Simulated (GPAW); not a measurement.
# H6PbCNCl3 (Pm): one start, several treatments of the self-energy

How much does the gap of H6PbCNCl3 (Pm) depend on the approximation to the self-energy?

Program: GPAW 26.7.0. Level of theory: LDA and many-body steps on it, plane waves. Results are calculated unless marked as measured.

### Step 1. The structure

It takes space group Pm (No. 6, monoclinic). The conventional cell has a = 5.753 Å, b = 5.765 Å, c = 5.855 Å, α = 90.00°, β = 90.03°, γ = 90.00°. Nearest to H lie 1 C at 1.09 Å. H has 1 N at 1.04 Å nearest. Nearest to H lie 1 N at 1.04 Å. Nearest to Pb lie 6 Cl at 2.88 to 2.99 Å. Nearest to C lie 3 H at 1.09 Å and 1 N at 1.49 Å. Farther neighbours and most contacts between anions are not listed.

Structure file:

```cif
data_structure
_symmetry_space_group_name_H-M 'P 1'
_symmetry_Int_Tables_number 1
_cell_length_a 5.7528
_cell_length_b 5.7647
_cell_length_c 5.8552
_cell_angle_alpha 90.000
_cell_angle_beta 90.025
_cell_angle_gamma 90.000
_cell_volume 194.18
loop_
_atom_site_label
_atom_site_type_symbol
_atom_site_fract_x
_atom_site_fract_y
_atom_site_fract_z
_atom_site_occupancy
H1 H 0.87948 0.50000 0.79042 1
H2 H 0.81325 0.34407 0.04739 1
H3 H 0.81325 0.65593 0.04739 1
H4 H 0.22966 0.35432 0.97854 1
H5 H 0.22966 0.64568 0.97854 1
H6 H 0.17096 0.50000 0.21641 1
Pb7 Pb 0.47399 0.00000 0.48387 1
C8 C 0.89427 0.50000 0.97685 1
N9 N 0.14493 0.50000 0.04073 1
Cl10 Cl 0.42789 0.00000 0.97556 1
Cl11 Cl 0.42919 0.50000 0.52004 1
Cl12 Cl 0.97183 0.00000 0.43966 1
```

The cell and positions are those that the Materials Project relaxed with its own functionals (PBE, PBE+U or r2SCAN), kept fixed. Spin-orbit coupling is left out unless a step names it.

### Step 2. Empty states on the mesh, 2×2×2 mesh, 241 bands

This step: GPAW 26.7.0; DFT, LDA, plane waves, PAW.

The sums over transitions need many empty states on a uniform mesh; this step solves for them.

run.py reads:

```python
import json
import numpy as np
from gpaw.mpi import world
from gpaw import GPAW

calc = GPAW('gs.gpw').fixed_density(kpts={'size': (2, 2, 2), 'gamma': True},
    nbands=281,
    convergence={'bands': 241},
    txt='nscf.txt')
calc.write('full.gpw', mode='all')
res = {}
kpts = calc.get_ibz_k_points()
res['kpts'] = kpts
res['eigenvalues'] = [calc.get_eigenvalues(kpt=k) for k in range(len(kpts))]
res['n_electrons'] = calc.get_number_of_electrons()

if world.rank == 0:
    with open('result.json', 'w') as f:
        json.dump(res, f, default=lambda x: x.tolist())
```

Run with:

```console
> mpirun -n 8 gpaw python run.py
```

Numbers of over 12 decimals in the logs are rounded to 6 here.

The log of the run:

```text
Diagonalizing LCAO Hamiltonian
Converting LCAO to pw mode
convergence criteria:
- Maximum integral of absolute [eigenst]ate change: 4e-08 eV^2 / valence electron
maximum number of iterations: 100

SCF iterations
|iter     |     time |      energy | eigst |  dens |
|iter:   1|  |             | +4.28 |       |
|iter:   2|  |             | +3.08 |       |
|iter:   3|  |             | +1.99 |       |
[...]
|iter:  15|  |             | -6.83 |       |
|iter:  16|  |             | -7.14 |       |
|iter:  17|  |             | -7.50c|       |
SCF steps: 17
  __  _  _
 | _ |_)|_||  |
 |__||  | ||/\| - 26.7.0

Input parameters:
  mode=PW(ecut=600.0),
  convergence={'bands': 241},
  gpts=array([35, 35, 35]),
  kpts=MonkhorstPack(size=(2, 2, 2), gamma=True),
  maxiter=100,
  nbands=281,
  occupations=Occupations(name='fermi-dirac', width=0.001, fixmagmom=False),
  parallel={},
  xc=XC(name='LDA')
# Writing to full.gpw (mode='all')
  [... matrices ...]

timing:  # [seconds]
  Total: 0.392  # ━━━━━━━━━━━━━━━━━━━━━━━━━━━━━━━━━━━━━━━━━━━━━━━━━━━━━━━━━━━
```

Elapsed: 1.9 min, on 8 MPI ranks of AMD EPYC 7R43, shared host; peak memory 2.9 GiB; 15 min of CPU time.

This step gave:

| Quantity | Value |
| --- | --- |
| gap | 2.333 eV |
| k of the valence top | 0.5, 0.5, 0.5 |
| k of the conduction bottom | 0.5, 0.5, 0.5 |
| least direct gap | 2.333 eV |
| k points computed | 8 |
| lowest point of the top converged band, above the valence top | 57.7395 eV |

On this mesh the gap is 2.333 eV.

### Step 3. G0W0, Godby-Needs plasmon pole

Now the one-shot GW correction: screening in the RPA, then the self-energy of the levels asked for.

This step: G0W0 with a vertex from the rALDA kernel on LDA, plane waves, PAW.

run.py reads:

```python
import json
import numpy as np
from gpaw.mpi import world
from gpaw.response.g0w0 import G0W0

gw = G0W0('full.gpw',
    filename='gw',
    kpts=[0, 7],
    bands=(23, 27),
    ecut=65,
    nbands=231,
    integrate_gamma='WS',
    ppa=True,
    xc='rALDA',
    fxc_mode=None,
    fxc_modes=['GWP', 'GWS', 'GWG'],
    do_GW_too=True)
gw.calculate()
res = {mode: {k: v for k, v in r.items() if k != 'sigma_eskwn'}
       for mode, r in gw.all_results.items()}

if world.rank == 0:
    with open('result.json', 'w') as f:
        json.dump(res, f, default=lambda x: x.tolist())
```

Run with:

```console
> mpirun -n 8 gpaw python run.py
```

The log of the run:

```text
Using integrator: PointIntegrator
FrequencyGridDescriptor(from 0.000+0.000j to 0.000+27.211j eV, 2 points)
Nonperiodic BCs:  [False False False]
Using integrator: PointIntegrator
FrequencyGridDescriptor(from 0.000+0.000j to 0.000+27.211j eV, 2 points)
Nonperiodic BCs:  [False False False]
  ___  _ _ _
 |   || | | |
 | | || | | |
 |__ ||_____|
 |___|

BZ k-points: Symmetries present (total): 2

  [... matrices ...]
8 k-points: 2 x 2 x 2 Monkhorst-Pack grid + [1/4,1/4,1/4]
8 k-points in the irreducible part of the Brillouin zone
       k-points in crystal coordinates                weights
   0:     0.00000000    0.00000000    0.00000000          1/8
   1:     0.00000000    0.00000000    0.50000000          1/8
   2:     0.00000000    0.50000000    0.00000000          1/8
   3:     0.00000000    0.50000000    0.50000000          1/8
   4:     0.50000000    0.00000000    0.00000000          1/8
   5:     0.50000000    0.00000000    0.50000000          1/8
   6:     0.50000000    0.50000000    0.00000000          1/8
   7:     0.50000000    0.50000000    0.50000000          1/8

Distributing spins, k-points and bands (1 x 2 x 4) over 8 processes
Number of blocks: 1

Quasi particle states:
k-points (IBZ indices): [0, 7]
Band range: (23, 27)
  [... matrices ...]
Computational parameters:
Plane wave cut-off: 65 eV
Number of bands: 231
Coulomb cutoff: None
Broadening: 0.1 eV

fxc modes: GW, GWG, GWP, GWS
Kernel: rALDA
Using Godby-Needs plasmon-pole approximation:
  Fitting energy: i*E0, E0 = 1.000 Hartree
Summing all q:

Calculating screened Coulomb potential
No Coulomb truncation
FrequencyGridDescriptor(from 0.000+0.000j to 0.000+27.211j eV, 2 points)
Removing empty qpoint cache files...

Calculating chi0 body with:
    Ground state adapter containing:
    Number of spins: 1
    Number of kpoints: 8
    Number of irreducible kpoints: 8
    Number of completely occupied states: 25
    Number of partially occupied states: 25
    Occupied states memory: 16.355515 M / cpu

    Linear response parametrization:
    q_c: [0.0, 0.0, 0.0]
    Number of frequency points: 2
    Planewave cutoff: 65.0
    Number of bands: 231
    Number of planewaves: 251
    Broadening (eta): 1e-06
    comm.size: 8
    kncomm.size: 8
    blockcomm.size: 1

    Memory estimate of potentially large arrays:
        chi0_wGG: 1.922638 M / cpu
Integrating chi0 body.

Symmetries of q_c:
    Direct symmetries (Uq -> q): 2
    Indirect symmetries (TUq -> q): 2
In total 4 allowed symmetries.

  [... matrices ...]
8 groups of equivalent kpoints. 0.0% reduction.

Integral kind: response function
Integrating chi0 head and wings.

Symmetries of q_c:
    Direct symmetries (Uq -> q): 2
    Indirect symmetries (TUq -> q): 2
In total 4 allowed symmetries.

  [... matrices ...]
8 groups of equivalent kpoints. 0.0% reduction.

Integral kind: response function wings
Calculating rALDA kernel at 65.0 eV cutoff
q point 0 complete
q point 1 complete
q point 2 complete
q point 3 complete
q point 4 complete
q point 5 complete
q point 6 complete
q point 7 complete

Calculating chi0 body with:
    Ground state adapter containing:
    Number of spins: 1
    Number of kpoints: 8
[... the further q-points ...]

Results:
f:      Occupation numbers
eps:     KS-eigenvalues [eV]
vxc:     KS vxc [eV]
exx:     Exact exchange [eV]
sigma:   Self-energies [eV]
dsigma:  Self-energy derivatives
Z:       Renormalization factors
qp:      QP-energies [eV]

k-point 0 (0): (0.000, 0.000, 0.000)                GWP
band       f     eps     vxc     exx   sigma  dsigma       Z      qp
                                                                  GWP
  23   1.000  -0.870 -15.994 -20.306   3.140  -0.301   0.769  -1.771
  24   1.000  -0.843 -16.021 -20.317   3.134  -0.301   0.769  -1.737
  25   0.000   4.710  -8.677  -4.301  -3.443  -0.196   0.836   5.490
  26   0.000   5.753 -13.401  -8.443  -3.536  -0.248   0.801   6.892
                                                                  GWS
  23   1.000  -0.870 -15.994 -20.306   3.243  -0.265   0.791  -1.716
  24   1.000  -0.843 -16.021 -20.317   3.235  -0.266   0.790  -1.682
[...]
GWG
[...]
GW
[...]
k-point 1 (7): (0.500, 0.500, 0.500)                GWP
band       f     eps     vxc     exx   sigma  dsigma       Z      qp
                                                                  GWP
[...]
GWS
[...]
GWG
[...]
GW
[...]
24   1.000   0.480 -18.017 -20.280   1.870  -0.252   0.798   0.166
  25   0.000   2.813 -12.230  -7.739  -3.121  -0.214   0.823   3.942
  26   0.000   2.834 -12.147  -7.632  -3.133  -0.213   0.824   3.973
```

The job ended after 20 min (8 MPI ranks; peak memory 23 GiB; 2.4 h of CPU time).

This step gave:

```yaml
gap_with_the_vertex_in_the_polarisability: 3.661 eV
gap_with_the_vertex_in_the_self_energy: 4.041 eV
gap_with_the_vertex_in_both: 3.954 eV
g0w0_gap_on_the_points_computed: 3.776 eV
least_direct_g0w0_gap_on_the_computed_points: 3.776 eV
z_at_the_valence_top: 0.7985
z_at_the_conduction_bottom: 0.8235
starting_gap_on_the_mesh: 2.333 eV
k_of_the_valence_top: 0.5, 0.5, 0.5
k_of_the_conduction_bottom: 0.5, 0.5, 0.5
```

The gap on the mesh goes from 2.33 eV to 3.78 eV, a correction of +1.44 eV.

### Step 4. G0W0 with rALDA vertex

run.py: that of step 3 with these lines changed.

```diff
@@ -9,4 +9,4 @@
     bands=(23, 27),
-    ecut=65,
-    nbands=231,
+    ecut=39,
+    nbands=107,
     integrate_gamma='WS',
@@ -14,5 +14,3 @@
     xc='rALDA',
-    fxc_mode=None,
-    fxc_modes=['GWP', 'GWS', 'GWG'],
-    do_GW_too=True)
+    fxc_mode='GWG')
 gw.calculate()
```

Run with:

```console
> mpirun -n 8 gpaw python run.py
```

The log of the run:

```text
Using integrator: PointIntegrator
FrequencyGridDescriptor(from 0.000+0.000j to 0.000+27.211j eV, 2 points)
Nonperiodic BCs:  [False False False]
Using integrator: PointIntegrator
FrequencyGridDescriptor(from 0.000+0.000j to 0.000+27.211j eV, 2 points)
Nonperiodic BCs:  [False False False]
  ___  _ _ _
 |   || | | |
 | | || | | |
 |__ ||_____|
 |___|

BZ k-points: Symmetries present (total): 2

  [... matrices ...]
8 k-points: 2 x 2 x 2 Monkhorst-Pack grid + [1/4,1/4,1/4]
8 k-points in the irreducible part of the Brillouin zone
       k-points in crystal coordinates                weights
   0:     0.00000000    0.00000000    0.00000000          1/8
   1:     0.00000000    0.00000000    0.50000000          1/8
   2:     0.00000000    0.50000000    0.00000000          1/8
[...]
6:     0.50000000    0.50000000    0.00000000          1/8
   7:     0.50000000    0.50000000    0.50000000          1/8

Distributing spins, k-points and bands (1 x 2 x 4) over 8 processes
Number of blocks: 1

Quasi particle states:
k-points (IBZ indices): [0, 7]
Band range: (23, 27)
  [... matrices ...]
Computational parameters:
Plane wave cut-off: 39 eV
Number of bands: 107
Coulomb cutoff: None
Broadening: 0.1 eV

fxc modes: GWG
Kernel: rALDA
Using Godby-Needs plasmon-pole approximation:
  Fitting energy: i*E0, E0 = 1.000 Hartree
Summing all q:

Calculating screened Coulomb potential
No Coulomb truncation
FrequencyGridDescriptor(from 0.000+0.000j to 0.000+27.211j eV, 2 points)
Removing empty qpoint cache files...

Calculating chi0 body with:
    Ground state adapter containing:
    Number of spins: 1
    Number of kpoints: 8
    Number of irreducible kpoints: 8
    Number of completely occupied states: 25
    Number of partially occupied states: 25
[...]
q_c: [0.0, 0.0, 0.0]
    Number of frequency points: 2
    Planewave cutoff: 39.0
    Number of bands: 107
    Number of planewaves: 93
    Broadening (eta): 1e-06
    comm.size: 8
    kncomm.size: 8
    blockcomm.size: 1

    Memory estimate of potentially large arrays:
        chi0_wGG: 0.263947 M / cpu
Integrating chi0 body.

Symmetries of q_c:
    Direct symmetries (Uq -> q): 2
    Indirect symmetries (TUq -> q): 2
In total 4 allowed symmetries.

  [... matrices ...]
8 groups of equivalent kpoints. 0.0% reduction.

Integral kind: response function
Integrating chi0 head and wings.

Symmetries of q_c:
    Direct symmetries (Uq -> q): 2
    Indirect symmetries (TUq -> q): 2
In total 4 allowed symmetries.

  [... matrices ...]
8 groups of equivalent kpoints. 0.0% reduction.

Integral kind: response function wings
Calculating rALDA kernel at 39.0 eV cutoff
q point 0 complete
q point 1 complete
q point 2 complete
[...]
q point 6 complete
q point 7 complete

Calculating chi0 body with:
    Ground state adapter containing:
    Number of spins: 1
    Number of kpoints: 8
[... the further q-points ...]

Results:
f:      Occupation numbers
eps:     KS-eigenvalues [eV]
vxc:     KS vxc [eV]
exx:     Exact exchange [eV]
sigma:   Self-energies [eV]
dsigma:  Self-energy derivatives
Z:       Renormalization factors
qp:      QP-energies [eV]

k-point 0 (0): (0.000, 0.000, 0.000)                GWG
band       f     eps     vxc     exx   sigma  dsigma       Z      qp
                                                                  GWG
  23   1.000  -0.870 -15.994 -20.306   3.484  -0.271   0.787  -1.522
  24   1.000  -0.843 -16.021 -20.317   3.478  -0.272   0.786  -1.487
  25   0.000   4.710  -8.677  -4.301  -2.797  -0.166   0.858   6.064
[...]
k-point 1 (7): (0.500, 0.500, 0.500)                GWG
band       f     eps     vxc     exx   sigma  dsigma       Z      qp
                                                                  GWG
[...]
25   0.000   2.813 -12.230  -7.739  -2.604  -0.197   0.835   4.390
  26   0.000   2.834 -12.147  -7.632  -2.622  -0.196   0.836   4.416
```

It took 5.5 min on 8 MPI ranks; peak memory 14 GiB; 36 min of CPU time.

Numbers from this step:

```
quasiparticle gap on the points computed              : 3.852 eV
least direct quasiparticle gap on the computed points : 3.852 eV
Z at the valence top                                  : 0.8088
Z at the conduction bottom                            : 0.8352
starting gap on the mesh                              : 2.333 eV
k of the valence top                                  : 0.5, 0.5, 0.5
k of the conduction bottom                            : 0.5, 0.5, 0.5
```

Against G0W0 in GPAW (2×2×2 mesh, 231 bands, screening to 65 eV, Godby-Needs plasmon pole), the gap moves by +0.076 eV.

### Step 5. Side by side

Times are wall times on 8 MPI ranks of AMD EPYC 7R43, shared host, good to a factor of about two.

| run | mesh | bands | screening cutoff (eV) | DFT gap (eV) | gap on the mesh (eV) | direct (eV) | time |
| --- | --- | --- | --- | --- | --- | --- | --- |
| G0W0, Godby-Needs plasmon pole | 2×2×2 | 231 | 65 | 2.333 | 3.776 | 3.776 | 20 min |
| G0W0 with rALDA vertex | 2×2×2 | 107 | 39 | 2.333 | 3.852 | 3.852 | 5.5 min |

### Step 6. What came out

```yaml
g0w0_godby_needs_plasmon_pole: 3.776 eV
g0w0_with_ralda_vertex: 3.852 eV
known_limits: not at the basis limit; no spin-orbit coupling; coarse k mesh
```

**Reading.** G0W0 with rALDA vertex: +0.076 eV against G0W0, Godby-Needs plasmon pole, at other bands or cutoff, so not like for like. With the rALDA kernel as a vertex the gap is 3.66 eV (in the polarisability), 4.04 eV (in the self-energy) and 3.95 eV (in both), against 3.78 eV without. Bands and cutoff are finite, so the gap is not at the basis limit. The miss can reach some tenths of an eV and take either sign; the mesh is an error of its own. These stock PAW sets were not made for GW. In the G0W0 runs levels were corrected at 2 k points alone, so a gap called «on the mesh» is the least over those, and an edge elsewhere would be missed. The 2×2×2 mesh is coarse for this cell, which bears on the long-range parts of exchange and screening. Mesh or cutoff lie under what a gap needs, so these runs test behaviour and cost; their gaps are not to be quoted. Where an edge is built on 6p states of lead, bismuth or thallium, scalar-relativistic gaps usually stand too wide, by a few tenths to over one eV. The many-body steps are scalar-relativistic: spin-orbit coupling is not in them.

[Paths, hosts, dates, memory and timing lines, banners, echoed tables and standing remarks are left out of the program output.]

[Logs are printed without paths, hosts, clocks, repeated set-up lines and the standing remarks that a program may print on its own settings, such as how far it seeks lower states.]

[Runs of the session that timed out or met a known fault of the program may be left out.]

[Hosts, paths, dates, database ids (printed as entryN), source tags and the programs' standing remarks are cut or masked in the printed files.]
